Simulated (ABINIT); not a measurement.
## CdSe (Cadmoselite): changed settings of a GW run in ABINIT

Aim: change inputs of a GW run on CdSe (Cadmoselite) and see what moves.

Calculated with ABINIT 10.8.3; PBE and many-body steps on it, plane waves.

The database entry behind the starting cell differs from later determinations by our own check (inner coordinate of an old entry), so it need not match the best structure at ambient conditions.

### 1. Starting point

Symmetry: P6_3mc, No. 186, hexagonal system. The conventional cell has a = 4.300 Å, b = 4.300 Å, c = 7.020 Å, α = 90.00°, β = 90.00°, γ = 120.00°. Nearest to Cd lie 4 Se at 2.61 to 2.70 Å. Nearest to Se lie 4 Cd at 2.61 to 2.70 Å. Farther neighbours and most contacts between anions are not listed.

The cell and positions come from the Crystallography Open Database and are kept as given unless a step says otherwise.

### 2. Screening, 3×3×2 mesh, 113 bands, screening to 108.8 eV

This step: ABINIT 10.8.3; RPA screening on PBE, plane waves, norm-conserving pseudopotentials.

The RPA dielectric matrix is built and inverted for each q.

run.abi

```
acell 3*1.0 Angstrom
rprim 
  4.300000000016 -0.000000000004 0.000000000000
  -2.150000000005 3.723909236288 0.000000000000
  0.000000000000 0.000000000000 7.020000000000
ntypat 2
znucl 48 34
natom 4
typat 1 1 2 2
xred 
  0.333333333333 0.666666666667 0.000000000000
  0.666666666667 0.333333333333 0.500000000000
  0.333333333333 0.666666666667 0.385000000000
  0.666666666667 0.333333333333 0.885000000000
pp_dirpath "pseudos"
pseudos "Cd.upf, Se.upf"
ecut 48
ngkpt 3 3 2
nshiftk 1
shiftk 0 0 0
kptopt 1
chksymbreak 0
istwfk *1
occopt 1
irdwfk 1
optdriver 3
nband 113
ecuteps 4
inclvkb 2
awtr 1
symchi 1
indata_prefix "in"
outdata_prefix "out"
tmpdata_prefix "tmp"
```

Launch:

```bash
$ OMP_NUM_THREADS=1 mpirun -n 16 abinit run.abi > log
```

Output:

```text
.Version 10.8.3 of ABINIT. v10.8.2 released Aug 2026.

 Symmetries : space group P6_3 m c (#186); Bravais hP (primitive hexag.)
[... echo of the input left out ...]
== DATASET  1 ==================================================================
-   mpi_nproc: 16, omp_nthreads: 1 (-1 if OMP is not activated)

--- !DatasetInfo
iteration_state: {dtset: 1, }
dimensions: {natom: 4, nkpt: 6, mband: 113, nsppol: 1, nspinor: 1, nspden: 1, mpw: 12066, }
cutoff_energies: {ecut:  48.0, pawecutdg:  -1.0, }
electrons: {nelect:   8.80000000E+01, charge:   0.00000000E+00, occopt:   1.00000000E+00, tsmear:   1.00000000E-02, }

 SCREENING: Calculation of the susceptibility and dielectric matrices

 Based on a program developped by R.W. Godby, V. Olevano, G. Onida, and L. Reining.
 Incorporated in ABINIT by V. Olevano, G.-M. Rignanese, and M. Torrent.
.Using double precision arithmetic ; gwpc =  8

[... cell and pseudopotentials left out ...]
--------------------------------------------------------------------------------

 ==== K-mesh for the wavefunctions ====
 Number of points in the irreducible wedge :     6
[... list of points left out ...]
 Together with 12 symmetry operations and time-reversal symmetry
 yields    18 points in the full Brillouin Zone.

 ==== Q-mesh for the screening function ====
 Number of points in the irreducible wedge :     6
[... list of points left out ...]
 Together with 12 symmetry operations and time-reversal symmetry
 yields    18 points in the full Brillouin Zone.

 setmesh: FFT mesh size selected  =    30x   30x   54
          total number of points  =        48600

 vcoul_init : cutoff-mode = AUXILIARY_FUNCTION
 q-points for optical limit:   1
     1)      0.000010    0.000020    0.000030

- screening: taking advantage of time-reversal symmetry
- Maximum band index for partially occupied states nbvw = 44
- Remaining bands to be divided among processors   nbcw = 69
- Number of bands treated by each node ~4

 Number of electrons calculated from density =   88.0000; Expected =   88.0000
 average of density, n =  0.116006
 r_s =    1.2720
 omega_plasma =   32.8546 [eV]

 calculating chi0 at frequencies [eV] :
  1    0.000000E+00    0.000000E+00
  2    0.000000E+00    3.285461E+01

--------------------------------------------------------------------------------
  q-point number  1        q = ( 0.000000, 0.000000, 0.000000) [r.l.u.]
--------------------------------------------------------------------------------
[... chi0 elements left out ...]
 For q-point:  0.000010 0.000020 0.000030
  dielectric constant =  49.2119
  dielectric constant without local fields =  51.7526

  Average fulfillment of the sum rule on Im[epsilon] for q-point    1 :     27.18  [%]
[... wings left out ...]
  q-point number  2        q = ( 0.333333, 0.000000, 0.000000) [r.l.u.]
--------------------------------------------------------------------------------
[... chi0 elements left out ...]
  Average fulfillment of the sum rule on Im[epsilon] for q-point    2 :     30.19  [%]

 [... 4 further q-points ...]
```

Wall time 29 s (16 MPI ranks of Arm Neoverse V1, shared host); peak memory 6 GiB; 7.7 min of CPU time.

Numbers from this step:

```yaml
eps_infinity_with_local_fields_on_this_mesh_along_the_program_s_q_direction: 49.21
the_same_without_local_fields: 51.75
plasma_frequency: 32.85 eV
plane_waves_in_the_screening_matrix: 299
```

Local fields lower ε∞ by 5 %. On a Γ-centred mesh this coarse the value itself is usually too large, while a short band sum pulls it down.

### 3. Base

The self-energy is evaluated for the states that the input lists, and the levels follow from it, in one-shot runs by the linearised quasiparticle equation.

This step: G0W0 on PBE, plane waves, norm-conserving pseudopotentials.

Changes to run.abi since step 2:

```diff
@@ -25,8 +25,15 @@
 irdwfk 1
-optdriver 3
+optdriver 4
 nband 113
+gwcalctyp 0
+ecutsigx 48
+symsigma 1
+nkptgw 1
+kptgw 
+  0.0000000000 0.0000000000 0.0000000000
+bdgw 
+  43 46
 ecuteps 4
-inclvkb 2
-awtr 1
-symchi 1
+irdscr 1
+ppmodel 1
 indata_prefix "in"
```

Output:

```text
.Version 10.8.3 of ABINIT. v10.8.2 released Aug 2026.

 Symmetries : space group P6_3 m c (#186); Bravais hP (primitive hexag.)
[... echo of the input left out ...]
== DATASET  1 ==================================================================
-   mpi_nproc: 16, omp_nthreads: 1 (-1 if OMP is not activated)

--- !DatasetInfo
iteration_state: {dtset: 1, }
dimensions: {natom: 4, nkpt: 6, mband: 113, nsppol: 1, nspinor: 1, nspden: 1, mpw: 12066, }
cutoff_energies: {ecut:  48.0, pawecutdg:  -1.0, }
electrons: {nelect:   8.80000000E+01, charge:   0.00000000E+00, occopt:   1.00000000E+00, tsmear:   1.00000000E-02, }

 SIGMA: Calculation of the GW corrections

 Based on a program developped by R.W. Godby, V. Olevano, G. Onida, and L. Reining.
 Incorporated in ABINIT by V. Olevano, G.-M. Rignanese, and M. Torrent.
.Using double precision arithmetic ; gwpc =  8

[... cell and pseudopotentials left out ...]
--------------------------------------------------------------------------------

 ==== K-mesh for the wavefunctions ====
 Number of points in the irreducible wedge :     6
[... list of points left out ...]
 Together with 12 symmetry operations and time-reversal symmetry
 yields    18 points in the full Brillouin Zone.

 ==== Q-mesh for screening function ====
 Number of points in the irreducible wedge :     6
[... list of points left out ...]
 Together with 12 symmetry operations and time-reversal symmetry
 yields    18 points in the full Brillouin Zone.

 vcoul_init : cutoff-mode = AUXILIARY_FUNCTION
 q-points for optical limit:   1
     1)      0.000010    0.000020    0.000030
 setmesh: FFT mesh size selected  =    45x   45x   90
          total number of points  =       182250

 Number of electrons calculated from density =   88.0000; Expected =   88.0000
 average of density, n =  0.116006
 r_s =    1.2720
 omega_plasma =   32.8546 [eV]

 === KS Band Gaps ===
  >>>> For spin  1
   Minimum direct gap =   0.6773 [eV], located at k-point      :   0.0000  0.0000  0.0000
   Fundamental gap    =   0.6773 [eV], Top of valence bands at :   0.0000  0.0000  0.0000
                                       Bottom of conduction at :   0.0000  0.0000  0.0000
 SIGMA fundamental parameters:
 PLASMON POLE MODEL  1
 number of plane-waves for SigmaX                12065
 number of plane-waves for SigmaC and W            299
 number of plane-waves for wavefunctions         12065
 number of bands                                   113
 number of independent spin polarizations            1
 number of spinorial components                      1
 number of k-points in IBZ                           6
 number of q-points in IBZ                           6
 number of symmetry operations                      12
 number of k-points in BZ                           18
 number of q-points in BZ                           18
 number of frequencies for dSigma/dE                 9
 frequency step for dSigma/dE [eV]                0.25
 number of omega for Sigma on real axis              0
 max omega for Sigma on real axis  [eV]           0.00
 zcut for avoiding poles [eV]                     0.10

 EPSILON^-1 parameters (SCR file):
 dimension of the eps^-1 matrix on file            299
 dimension of the eps^-1 matrix used               299
 number of plane-waves for wavefunctions         12065
 number of bands                                   113
 number of q-points in IBZ                           6
 number of frequencies                               2
 number of real frequencies                          1
 number of imag frequencies                          1

 matrix elements of self-energy operator (all in [eV])

 Perturbative Calculation

--- !SelfEnergy_ee
iteration_state: {dtset: 1, }
kpoint     : [   0.000,    0.000,    0.000, ]
spin       : 1
KS_gap     :    0.677
QP_gap     :    1.203
Delta_QP_KS:    0.525
data: !SigmaeeData |
     Band     E0 <VxcDFT>   SigX SigC(E0)      Z dSigC/dE  Sig(E)    E-E0       E
       43   4.910 -16.037 -18.551   2.551   0.795  -0.258 -16.007   0.030   4.940
       44   4.910 -16.037 -18.551   2.551   0.795  -0.258 -16.007   0.030   4.940
       45   5.587 -11.851  -8.051  -3.119   0.817  -0.224 -11.295   0.556   6.143
       46   6.999 -11.502  -7.255  -3.417   0.818  -0.223 -10.823   0.679   7.679

== END DATASET(S) ==============================================================
================================================================================

 -outvars: echo values of variables after computation  --------
           etotal      0.0000000000E+00
            nband         113
             nkpt           6
          spgroup         186
 [... the other variables as echoed above ...]

 Calculation completed.
```

Run time: 5.2 s. Hardware: 16 MPI ranks; peak memory 1.5 GiB; 81 s of CPU time.

Numbers from this step:

```
G0W0 gap on the points computed              : 1.203 eV
starting gap on the mesh                     : 0.6773 eV
k of the valence top                         : 0, 0, 0
k of the conduction bottom                   : 0, 0, 0
Z at the valence top                         : 0.795
Z at the conduction bottom                   : 0.817
least direct G0W0 gap on the computed points : 1.203 eV
```

The gap on the mesh goes from 0.68 eV to 1.20 eV, a correction of +0.53 eV.

### 4. Smaller part of the screening matrix

Changes to run.abi since step 3:

```diff
@@ -35,3 +35,3 @@
   43 46
-ecuteps 4
+ecuteps 1
 irdscr 1
```

Output:

```text
.Version 10.8.3 of ABINIT. v10.8.2 released Aug 2026.

 Symmetries : space group P6_3 m c (#186); Bravais hP (primitive hexag.)
[... echo of the input left out ...]
== DATASET  1 ==================================================================
-   mpi_nproc: 16, omp_nthreads: 1 (-1 if OMP is not activated)

--- !DatasetInfo
iteration_state: {dtset: 1, }
dimensions: {natom: 4, nkpt: 6, mband: 113, nsppol: 1, nspinor: 1, nspden: 1, mpw: 12066, }
cutoff_energies: {ecut:  48.0, pawecutdg:  -1.0, }
electrons: {nelect:   8.80000000E+01, charge:   0.00000000E+00, occopt:   1.00000000E+00, tsmear:   1.00000000E-02, }

 SIGMA: Calculation of the GW corrections

 Based on a program developped by R.W. Godby, V. Olevano, G. Onida, and L. Reining.
 Incorporated in ABINIT by V. Olevano, G.-M. Rignanese, and M. Torrent.
.Using double precision arithmetic ; gwpc =  8

[... cell and pseudopotentials left out ...]
--------------------------------------------------------------------------------

 ==== K-mesh for the wavefunctions ====
 Number of points in the irreducible wedge :     6
[... list of points left out ...]
 Together with 12 symmetry operations and time-reversal symmetry
 yields    18 points in the full Brillouin Zone.

 ==== Q-mesh for screening function ====
 Number of points in the irreducible wedge :     6
[... list of points left out ...]
 Together with 12 symmetry operations and time-reversal symmetry
 yields    18 points in the full Brillouin Zone.

 vcoul_init : cutoff-mode = AUXILIARY_FUNCTION
 q-points for optical limit:   1
     1)      0.000010    0.000020    0.000030
 setmesh: FFT mesh size selected  =    45x   45x   90
          total number of points  =       182250

 Number of electrons calculated from density =   88.0000; Expected =   88.0000
[...]
number of k-points in IBZ                           6
 number of q-points in IBZ                           6
 number of symmetry operations                      12
 number of k-points in BZ                           18
 number of q-points in BZ                           18
 number of frequencies for dSigma/dE                 9
 frequency step for dSigma/dE [eV]                0.25
 number of omega for Sigma on real axis              0
 max omega for Sigma on real axis  [eV]           0.00
 zcut for avoiding poles [eV]                     0.10

 EPSILON^-1 parameters (SCR file):
 dimension of the eps^-1 matrix on file            299
 dimension of the eps^-1 matrix used                35
 number of plane-waves for wavefunctions         12065
 number of bands                                   113
 number of q-points in IBZ                           6
 number of frequencies                               2
 number of real frequencies                          1
 number of imag frequencies                          1

 matrix elements of self-energy operator (all in [eV])

 Perturbative Calculation

--- !SelfEnergy_ee
iteration_state: {dtset: 1, }
kpoint     : [   0.000,    0.000,    0.000, ]
spin       : 1
KS_gap     :    0.677
QP_gap     :    1.150
Delta_QP_KS:    0.472
data: !SigmaeeData |
     Band     E0 <VxcDFT>   SigX SigC(E0)      Z dSigC/dE  Sig(E)    E-E0       E
       43   4.910 -16.037 -18.551   2.590   0.811  -0.233 -15.975   0.062   4.972
       44   4.910 -16.037 -18.551   2.590   0.811  -0.233 -15.975   0.062   4.972
       45   5.587 -11.851  -8.051  -3.151   0.825  -0.213 -11.316   0.535   6.122
       46   6.999 -11.502  -7.255  -3.381   0.824  -0.213 -10.788   0.714   7.714

== END DATASET(S) ==============================================================
================================================================================

 -outvars: echo values of variables after computation  --------
           etotal      0.0000000000E+00
            nband         113
             nkpt           6
          spgroup         186
 [... the other variables as echoed above ...]

 Calculation completed.
```

Wall time 4.3 s (16 MPI ranks); peak memory 1.5 GiB.

Numbers from this step:

- G0W0 gap on the points computed: 1.150 eV
- starting gap on the mesh: 0.6773 eV
- k of the valence top: 0, 0, 0
- k of the conduction bottom: 0, 0, 0
- Z at the valence top: 0.811
- Z at the conduction bottom: 0.825
- least direct G0W0 gap on the computed points: 1.150 eV

### 5. Broadening of the poles

Changes to run.abi since step 4:

```diff
@@ -35,5 +35,6 @@
   43 46
-ecuteps 1
+ecuteps 4
 irdscr 1
 ppmodel 1
+zcut 0.01 eV
 indata_prefix "in"
```

Output:

```text
.Version 10.8.3 of ABINIT. v10.8.2 released Aug 2026.

 Symmetries : space group P6_3 m c (#186); Bravais hP (primitive hexag.)
[... echo of the input left out ...]
== DATASET  1 ==================================================================
-   mpi_nproc: 16, omp_nthreads: 1 (-1 if OMP is not activated)

--- !DatasetInfo
iteration_state: {dtset: 1, }
dimensions: {natom: 4, nkpt: 6, mband: 113, nsppol: 1, nspinor: 1, nspden: 1, mpw: 12066, }
cutoff_energies: {ecut:  48.0, pawecutdg:  -1.0, }
[...]
44   4.910 -16.037 -18.551   2.551   0.795  -0.258 -16.007   0.030   4.940
       45   5.587 -11.851  -8.051  -3.119   0.817  -0.225 -11.295   0.556   6.143
       46   6.999 -11.502  -7.255  -3.417   0.818  -0.223 -10.823   0.679   7.679

== END DATASET(S) ==============================================================
================================================================================

 -outvars: echo values of variables after computation  --------
           etotal      0.0000000000E+00
            nband         113
             nkpt           6
          spgroup         186
 [... the other variables as echoed above ...]

 Calculation completed.
```

Run time: 5.3 s. Hardware: 16 MPI ranks; peak memory 0.99 GiB.

Numbers from this step:

```yaml
g0w0_gap_on_the_points_computed: 1.203 eV
starting_gap_on_the_mesh: 0.6773 eV
k_of_the_valence_top: 0, 0, 0
k_of_the_conduction_bottom: 0, 0, 0
least_direct_g0w0_gap_on_the_computed_points: 1.203 eV
```

Against G0W0 in ABINIT (3×3×2 mesh, 113 bands, screening to 108.8 eV, Godby-Needs plasmon pole), the gap moves by +0.000 eV.

### 6. Scissors in G

Changes to run.abi since step 5:

```diff
@@ -38,3 +38,3 @@
 ppmodel 1
-zcut 0.01 eV
+mbpt_sciss 1.0 eV
 indata_prefix "in"
```

Output:

```text
.Version 10.8.3 of ABINIT. v10.8.2 released Aug 2026.

 Symmetries : space group P6_3 m c (#186); Bravais hP (primitive hexag.)
[... echo of the input left out ...]
== DATASET  1 ==================================================================
-   mpi_nproc: 16, omp_nthreads: 1 (-1 if OMP is not activated)

--- !DatasetInfo
iteration_state: {dtset: 1, }
dimensions: {natom: 4, nkpt: 6, mband: 113, nsppol: 1, nspinor: 1, nspden: 1, mpw: 12066, }
cutoff_energies: {ecut:  48.0, pawecutdg:  -1.0, }
electrons: {nelect:   8.80000000E+01, charge:   0.00000000E+00, occopt:   1.00000000E+00, tsmear:   1.00000000E-02, }

 SIGMA: Calculation of the GW corrections

 Based on a program developped by R.W. Godby, V. Olevano, G. Onida, and L. Reining.
 Incorporated in ABINIT by V. Olevano, G.-M. Rignanese, and M. Torrent.
.Using double precision arithmetic ; gwpc =  8

[... cell and pseudopotentials left out ...]
--------------------------------------------------------------------------------

 ==== K-mesh for the wavefunctions ====
 Number of points in the irreducible wedge :     6
[... list of points left out ...]
 Together with 12 symmetry operations and time-reversal symmetry
 yields    18 points in the full Brillouin Zone.

 ==== Q-mesh for screening function ====
 Number of points in the irreducible wedge :     6
[... list of points left out ...]
 Together with 12 symmetry operations and time-reversal symmetry
 yields    18 points in the full Brillouin Zone.

 vcoul_init : cutoff-mode = AUXILIARY_FUNCTION
 q-points for optical limit:   1
     1)      0.000010    0.000020    0.000030
 setmesh: FFT mesh size selected  =    45x   45x   90
          total number of points  =       182250

 Number of electrons calculated from density =   88.0000; Expected =   88.0000
[...]
number of q-points in IBZ                           6
 number of symmetry operations                      12
 number of k-points in BZ                           18
 number of q-points in BZ                           18
 number of frequencies for dSigma/dE                 9
 frequency step for dSigma/dE [eV]                0.25
 number of omega for Sigma on real axis              0
 max omega for Sigma on real axis  [eV]           0.00
 zcut for avoiding poles [eV]                     0.10
 scissor energy [eV]                              1.00

 EPSILON^-1 parameters (SCR file):
 dimension of the eps^-1 matrix on file            299
 dimension of the eps^-1 matrix used               299
 number of plane-waves for wavefunctions         12065
 number of bands                                   113
 number of q-points in IBZ                           6
 number of frequencies                               2
 number of real frequencies                          1
 number of imag frequencies                          1

 matrix elements of self-energy operator (all in [eV])

 Perturbative Calculation

--- !SelfEnergy_ee
iteration_state: {dtset: 1, }
kpoint     : [   0.000,    0.000,    0.000, ]
spin       : 1
KS_gap     :    0.677
QP_gap     :    1.310
Delta_QP_KS:    0.633
data: !SigmaeeData |
     Band     E0 <VxcDFT>   SigX SigC(E0)      Z dSigC/dE  Sig(E)    E-E0       E
       43   4.910 -16.037 -18.551   2.604   0.797  -0.255 -15.965   0.072   4.982
       44   4.910 -16.037 -18.551   2.604   0.797  -0.255 -15.965   0.072   4.982
       45   5.587 -11.851  -8.051  -3.160   0.819  -0.221 -11.146   0.705   6.292
       46   6.999 -11.502  -7.255  -3.450   0.819  -0.220 -10.668   0.834   7.833

== END DATASET(S) ==============================================================
================================================================================

 -outvars: echo values of variables after computation  --------
           etotal      0.0000000000E+00
            nband         113
             nkpt           6
          spgroup         186
 [... the other variables as echoed above ...]

 Calculation completed.
```

Run time: 5.2 s. Hardware: 16 MPI ranks; peak memory 1.5 GiB.

Numbers from this step:

- G0W0 gap on the points computed: 1.310 eV
- starting gap on the mesh: 0.6773 eV
- k of the valence top: 0, 0, 0
- k of the conduction bottom: 0, 0, 0
- Z at the valence top: 0.797
- Z at the conduction bottom: 0.819
- least direct G0W0 gap on the computed points: 1.310 eV

[end of part 1 of 2]

[Paths, hosts, dates, memory and timing lines, banners, echoed tables and standing remarks are left out of the program output.]

[Logs are printed without paths, hosts, clocks, repeated set-up lines and the standing remarks that a program may print on its own settings, such as how far it seeks lower states.]

[Runs of the session that timed out or met a known fault of the program may be left out.]

[Hosts, paths, dates, database ids (printed as entryN), source tags and the programs' standing remarks are cut or masked in the printed files.]

[G0W0 gaps are taken among the corrected bands and points alone; a level outside them can change the order at an edge.]

[Where the unnamed code stands beside ABINIT at settings called matched, ABINIT's density can come from a denser mesh and the files from another edition; pairs whose starting gaps differed by over 0.03 eV were left out, so agreement reads better than it is.]
